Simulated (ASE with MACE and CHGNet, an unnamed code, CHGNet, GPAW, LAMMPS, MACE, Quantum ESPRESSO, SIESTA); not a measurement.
# Machine-learned potentials runs on liquid 46P2O5-23Na2O-23ZnO-8NiO (mol %) at 1800 K (59 atoms)

Wanted: machine-learned potentials inputs and outputs for liquid 46P2O5-23Na2O-23ZnO-8NiO (mol %) at 1800 K (59 atoms), checked against a plane-wave reference.

Method: the method is named at each step, in ASE with MACE and CHGNet.

## 1. Starting point

The cell holds 59 atoms: 12 P, 6 Na, 3 Zn, 1 Ni and 37 O. Cell: a = 9.787 Å, b = 9.787 Å, c = 9.787 Å, α = 90.0°, β = 90.0°, γ = 90.0°. 59 atoms (12 P, 6 Na, 3 Zn, 1 Ni, 37 O) placed at random at 2.82 g/cm³, melted at 4000 K for 10 ps at fixed volume with the Morse and Coulomb pair potential with partial charges (Pedone, Malavasi, Menziani, Cormack and Segre, J. Phys. Chem. B 110, 11780 (2006)). Snapshot at the end of a hold of 10 ps at 1800 K and zero pressure.

The yardstick, on the same geometry:

| Property | Result |
| --- | --- |
| method | Kohn-Sham DFT, PBE, SSSP efficiency 1.3.0 pseudopotentials, plane waves (Quantum ESPRESSO 7.5); sssp-pbe-1.3.0-efficiency, cutoffs 60/480 Ry, Γ point |
| r.m.s. force component | 2.34 eV/Å |
| longest force | 9.656 eV/Å |
| pressure | 2.476 GPa |
| time | 10 min on 4 MPI ranks of Arm Neoverse V1, shared host |
| CPU time | 40 min |

## 2. MACE MP-0b2 small potential

Method: machine-learned interatomic potential MACE MP-0b2 small, trained on PBE(+U) plane-wave data.

run.py reads:

```python
import numpy as np
from ase.io import read
import mlip  # loads the published weights by name

atoms = read("structure.xyz")
atoms.calc = mlip.calc("mace-mp-0b2-small")
energy = atoms.get_potential_energy()
forces = atoms.get_forces()
print(f"energy {energy:.6f} eV")
print("forces (eV/A)")
for i, (a, f) in enumerate(zip(atoms, forces)):
    print(f"{i:4d} {a.symbol:2s} {f[0]:10.5f} {f[1]:10.5f} {f[2]:10.5f}")
stress = -atoms.get_stress(voigt=False) * 160.21766
print("stress (GPa, compression positive)")
for row in stress:
    print(" ".join(f"{x:10.4f}" for x in row))
```

structure.xyz reads:

```xyz
59
Lattice="9.78720 0.00000 0.00000 0.00000 9.78720 0.00000 0.00000 0.00000 9.78720" Properties=species:S:1:pos:R:3 pbc="T T T"
P 4.70422 6.85681 1.62859
P 2.83780 8.53816 3.30171
P 0.32797 7.33189 2.32113
P 1.30904 1.53767 1.75416
P 8.88355 1.98318 5.08191
P 7.75009 3.58544 0.07840
P 2.91022 5.97812 5.58634
P 0.37769 7.18997 6.78047
P 7.26680 1.60471 2.47430
P 7.16873 7.53340 3.35427
P 6.85417 2.35568 7.39981
P 2.65360 2.50102 8.92916
Na 5.71749 9.35050 5.72003
Na 3.68684 3.40369 3.07543
Na 4.49673 0.66289 1.13042
Na 7.73874 6.97211 0.65985
Na 4.07940 9.08898 8.64689
Na 7.22217 6.02451 6.30873
Zn 5.00801 4.59861 8.34290
Zn 1.11848 5.25759 8.96459
Zn 0.94398 4.20047 3.87593
Ni 1.77354 0.34226 6.33662
O 9.09378 4.10681 0.12293
O 0.12518 1.09812 5.48925
O 4.03164 5.92987 6.57201
O 7.82310 1.80574 6.22848
O 8.24200 1.63554 3.67871
O 5.93359 1.32205 7.94006
O 2.67474 4.54371 5.01486
O 7.69499 2.62072 8.63583
O 3.43159 9.52177 4.40258
O 8.74281 7.64048 2.71105
O 2.81392 1.45986 7.78356
O 0.06362 6.67047 8.06397
O 4.08870 2.84935 9.34912
O 9.72691 0.97226 1.55910
O 2.25135 0.33502 2.15778
O 4.09076 5.62187 1.98778
O 6.15272 3.67725 6.99599
O 3.04401 7.19398 4.48547
O 6.95899 0.42183 1.52064
O 0.66798 7.66181 0.78033
O 7.33854 6.14421 3.80115
O 1.46250 6.00337 6.24697
O 1.16037 8.51721 6.70678
O 1.70376 1.83618 0.30957
O 6.54235 4.53647 9.72720
O 3.66061 8.07013 2.16043
O 1.28976 8.18582 3.20090
O 4.94097 7.26396 0.17265
O 1.52093 2.71869 2.52872
O 2.17785 3.80399 8.49813
O 9.44993 3.41358 5.18810
O 5.97244 1.92896 3.27078
O 0.69665 5.84531 2.63119
O 5.87898 7.38757 2.38729
O 6.83910 8.67430 4.25890
O 7.52303 2.71712 1.40358
O 8.94805 7.35273 5.91989
```

Run with:

```bash
$ OMP_NUM_THREADS=1 python run.py > output.txt
```

The log of the run:

```text
energy -366.978015 eV
forces (eV/A)
   0 P    -1.86478    2.12634   -3.51262
   1 P    -1.73507    2.65810    6.24602
   2 P     6.59536   -3.56761   -5.29536
   3 P    -2.15037   -6.74425   -0.17020
   4 P    -0.10857    4.14239   -0.31429
   5 P    -2.70232   -0.27076    1.13687
   6 P    -1.24618   -0.68263   -2.92674
   7 P     1.01502    2.82347   -6.70054
   8 P    -5.26956   -2.01544   -1.76689
   9 P     0.15624   -0.65123    3.64520
  10 P    -3.08382   -0.18493   -1.04408
  11 P     2.58043   -3.35833    0.11833
  12 Na   -0.99561    1.16248    0.77632
  13 Na    0.63103    0.29452    0.17254
  14 Na    0.63205    0.46199    0.79293
  15 Na    0.18420   -0.24198   -0.85788
  16 Na   -0.15929   -0.10484   -0.43450
  17 Na    0.01779   -0.48778   -0.69495
  18 Zn   -0.43624   -0.91810    0.32216
  19 Zn   -1.63230    0.54646    0.16811
  20 Zn   -0.10984    0.66819   -0.00208
  21 Ni    0.08984    1.92697   -0.45996
  22 O     3.28977    2.19949    0.04178
  23 O     4.09583   -4.47494    0.52893
[...]
51 O    -3.23816    3.94985   -1.41795
  52 O    -1.11620    0.43730   -1.34442
  53 O     0.01968    0.37195   -1.00102
  54 O    -0.52202    0.43581    0.09658
  55 O     3.57422    1.52227    0.39412
  56 O     1.32672   -0.56289   -1.90424
  57 O     0.71906    2.09439   -0.54781
  58 O     0.28868   -0.55180    0.02256
stress (GPa, compression positive)
    3.2333    -0.1623     0.4348
   -0.1623     0.8512     1.4329
    0.4348     1.4329     0.5314
```

Banners, paths, timers and routine set-up lines are dropped from the logs unmarked, and long logs keep their key lines alone; longer cuts are marked.

Numbers from this run, and their distance from the reference:

* r.m.s. force component: 2.118 eV/Å
* r.m.s. difference of force components: 366.7 meV/Å
* longest difference of force vectors: 1463 meV/Å
* force difference over r.m.s. force: 15.67 %
* slope of forces against the reference's: 0.8974
* correlation of force components: 0.9914
* pressure: 1.539 GPa
* pressure difference: -0.9374 GPa

Length of the force difference by element (eV/Å):

```tsv
element	atoms	mean	most
Na	6	0.22	0.31
Ni	1	0.37	0.37
O	37	0.52	1.1
P	12	0.88	1.5
Zn	3	0.30	0.54
```

The surroundings of Ni22, the only Ni atom, nearest first, numbered as they follow in the input and with coordinates relative to it.

```tsv
atom	x	y	z	distance (Å)	Fx	Fy	Fz (eV/Å)
Ni22	0.00	0.00	0.00	0.00	0.09	1.93	-0.46
O45	-0.61	-1.61	0.37	1.76	0.46	-1.62	1.18
O24	-1.65	0.76	-0.85	2.00	4.10	-4.47	0.53
O33	1.04	1.12	1.45	2.10	-1.26	-0.90	0.23
O31	1.66	-0.61	-1.93	2.62	-1.26	-0.93	-1.88
P8	-1.40	-2.94	0.44	3.28	1.02	2.82	-6.70
P5	-2.68	1.64	-1.25	3.38	-0.11	4.14	-0.31
Na17	2.31	-1.04	2.31	3.43	-0.16	-0.10	-0.43
P12	0.88	2.16	2.59	3.49	2.58	-3.36	0.12
```

Atoms are counted from 1 here, from 0 in the log.

Forces lie 16 % from the reference's.

## 3. MACE MPA-0 medium potential

Method: machine-learned interatomic potential MACE MPA-0 medium, trained on PBE(+U) plane-wave data.

run.py, as its differences from that of step 2:

```diff
@@ -5,3 +5,3 @@
 atoms = read("structure.xyz")
-atoms.calc = mlip.calc("mace-mp-0b2-small")
+atoms.calc = mlip.calc("mace-mpa-0-medium")
 energy = atoms.get_potential_energy()
```

structure.xyz is that of step 2.

The log of the run:

```text
energy -365.471446 eV
forces (eV/A)
   0 P    -1.70841    2.36208   -3.23698
   1 P    -2.04076    3.30969    6.41712
   2 P     6.42250   -3.53305   -5.42648
   3 P    -2.76159   -6.84861   -0.05681
   4 P    -0.17358    4.26953   -0.74834
   5 P    -2.54622   -0.49888    1.53618
   6 P    -1.15400   -1.09535   -3.36749
   7 P     1.17294    3.14357   -6.68454
   8 P    -5.78932   -2.09526   -1.54358
   9 P     0.49722   -0.83477    3.43093
  10 P    -3.18103   -0.12159   -1.17040
  11 P     2.45868   -3.48643    0.77921
  12 Na   -0.98082    1.17670    0.58041
  13 Na    0.72751    0.20286    0.21893
  14 Na    0.65305    0.54533    1.00901
  15 Na    0.23195   -0.04609   -0.92979
  16 Na   -0.24097   -0.16168   -0.36138
  17 Na    0.04695   -0.50422   -0.80847
  18 Zn   -0.41761   -1.03220    0.30975
  19 Zn   -1.90025    0.47220    0.12513
  20 Zn   -0.07169    0.71761   -0.03474
  21 Ni    0.43086    2.20272   -0.89444
  22 O     3.24734    2.31962   -0.05224
  23 O     4.11748   -4.55688    0.71072
[...]
51 O    -3.31932    4.12773   -1.52639
  52 O    -1.18531    0.39800   -1.28772
  53 O     0.07638    0.42660   -1.05454
  54 O    -0.55936    0.32759    0.23694
  55 O     3.75321    1.52555    0.52432
  56 O     1.34518   -0.66648   -1.87585
  57 O     0.74364    2.41907   -0.89150
  58 O     0.03038   -0.68501   -0.02218
stress (GPa, compression positive)
    2.9630    -0.1155     0.4161
   -0.1155     0.8780     1.2725
    0.4161     1.2725     0.5436
```

Numbers from this run, and their distance from the reference:

```
r.m.s. force component                  : 2.192 eV/Å
r.m.s. difference of force components   : 266.9 meV/Å
longest difference of force vectors     : 1024 meV/Å
force difference over r.m.s. force      : 11.41 %
slope of forces against the reference's : 0.9324
correlation of force components         : 0.9952
pressure                                : 1.462 GPa
pressure difference                     : -1.014 GPa
```

Against the first run (16 %), the force difference from the reference is 11 %.

## 4. CHGNet r2SCAN potential

Method: machine-learned interatomic potential CHGNet r2SCAN, trained on r2SCAN plane-wave data.

run.py, as its differences from that of step 3:

```diff
@@ -5,3 +5,3 @@
 atoms = read("structure.xyz")
-atoms.calc = mlip.calc("mace-mpa-0-medium")
+atoms.calc = mlip.calc("chgnet-r2scan")
 energy = atoms.get_potential_energy()
```

structure.xyz is that of step 3.

The log of the run:

```text
CHGNet vr2scan initialized with 412,525 parameters
CHGNet will run on cpu
energy -509.110809 eV
forces (eV/A)
   0 P    -1.69041    1.46244   -3.56923
   1 P    -1.07915    2.86136    5.69421
   2 P     6.39770   -3.28529   -5.58121
   3 P    -1.81956   -6.97980   -0.21902
   4 P    -0.18827    3.98821   -0.32064
   5 P    -2.35026   -0.18960    1.15806
   6 P    -0.84561   -0.11229   -2.81223
   7 P     0.59418    2.57266   -6.44038
   8 P    -4.78965   -1.54458   -1.62364
   9 P    -0.51124   -0.86413    4.23738
  10 P    -2.96165   -0.18840   -0.89656
  11 P     3.00561   -2.84540    0.42974
  12 Na   -0.79135    0.83431    0.48936
  13 Na    0.43764    0.22057    0.07018
  14 Na    0.48974    0.59881    0.75995
  15 Na    0.07681   -0.14738   -0.85079
  16 Na   -0.12128   -0.14302   -0.41463
  17 Na    0.01378   -0.34683   -0.62033
  18 Zn   -0.02689   -1.24118    0.26574
  19 Zn   -1.24908    0.18334   -0.07002
  20 Zn   -0.05603    0.45906    0.22093
  21 Ni    0.04285    1.54276   -0.45097
  22 O     2.35749    1.69170   -0.18934
  23 O     3.65403   -3.94066    0.71066
[...]
51 O    -3.17219    3.63291   -0.97870
  52 O    -1.06629   -0.13446   -1.44588
  53 O     0.26434    0.38897   -1.04620
  54 O    -0.66248    0.92849    0.12542
  55 O     3.76355    1.44829    0.46447
  56 O     1.40616   -1.47126   -2.30199
  57 O     0.59979    1.56881   -0.25233
  58 O     0.73020   -0.69329    0.40160
stress (GPa, compression positive)
   -0.7747    -0.2651     0.3868
   -0.2651    -2.9978     1.4114
    0.3868     1.4114    -2.8877
```

Compared with the plane-wave run:

```yaml
r_m_s_force_component: 1.99 eV/Å
r_m_s_difference_of_force_components: 638.1 meV/Å
longest_difference_of_force_vectors: 1885 meV/Å
force_difference_over_r_m_s_force: 27.27 %
slope_of_forces_against_the_reference_s: 0.8244
correlation_of_force_components: 0.9694
pressure: -2.22 GPa
pressure_difference: -4.696 GPa
```

Against the first run (16 %), the force difference from the reference is 27 %; this potential was trained at another functional than the reference's, which explains only part of so large a difference.

## 5. All runs compared

Differences are against the plane-wave reference, forces as r.m.s. over components; share is that over the reference's r.m.s. force, slope the least-squares factor from reference forces to these. Total energies of different programs have different zeros and aren't compared.

```tsv
run	Δ force, r.m.s. (meV/Å)	share (%)	slope	Δ pressure (GPa)	cores	CPU time	memory (GiB)
reference	-	-	-	-	4	40 min	3.0
MACE MP-0b2 small potential	367	15.7	0.897	-0.937	1	-	-
MACE MPA-0 medium potential	267	11.4	0.932	-1.01	1	-	-
CHGNet r2SCAN potential	638	27.3	0.824	-4.70	1	-	-
```

CPU time is summed over cores on a shared host, where runs went side by side, so it is rough. Memory under MPI is the largest rank's times the ranks.

## 6. What came out

```yaml
nearest_in_forces: MACE MPA-0 medium potential, 11 %
```

What this shows: Machine-learned potentials differ by 11 % (MACE MPA-0 medium potential) to 27 % (CHGNet r2SCAN potential); they were trained on other programs' data, some at another functional, the PBE(+U) sets with a Hubbard term on some transition metals in oxides and fluorides. The reference's pressure holds the uncorrected Pulay stress of its 60 Ry basis, so small pressure differences, and their order, may be the reference's own error. The frame stands for 1800 K, but pressures are static and levels are smeared at 580 K, under the temperature of the frame, which matters where levels are partly filled. Machine-learned potentials mimic data converged in k, so the reference's own k-point error enters their differences. The network of bonds at the start is that of the classical potential that made the cell, and needn't be the one that DFT or experiment would give. The electronic-structure runs sample only Γ, in a cell whose shortest periodic width is 10 Å.

[Also dropped from logs without a mark: logging warnings of Python, and SIESTA's first energy breakdown and zero terms.]

[Logs are printed without paths, hosts, clocks, repeated set-up lines and the standing remarks that a program may print on its own settings, such as how far it seeks lower states.]

[Hosts, paths, dates, database ids (printed as entryN), source tags and the programs' standing remarks are cut or masked in the printed files.]
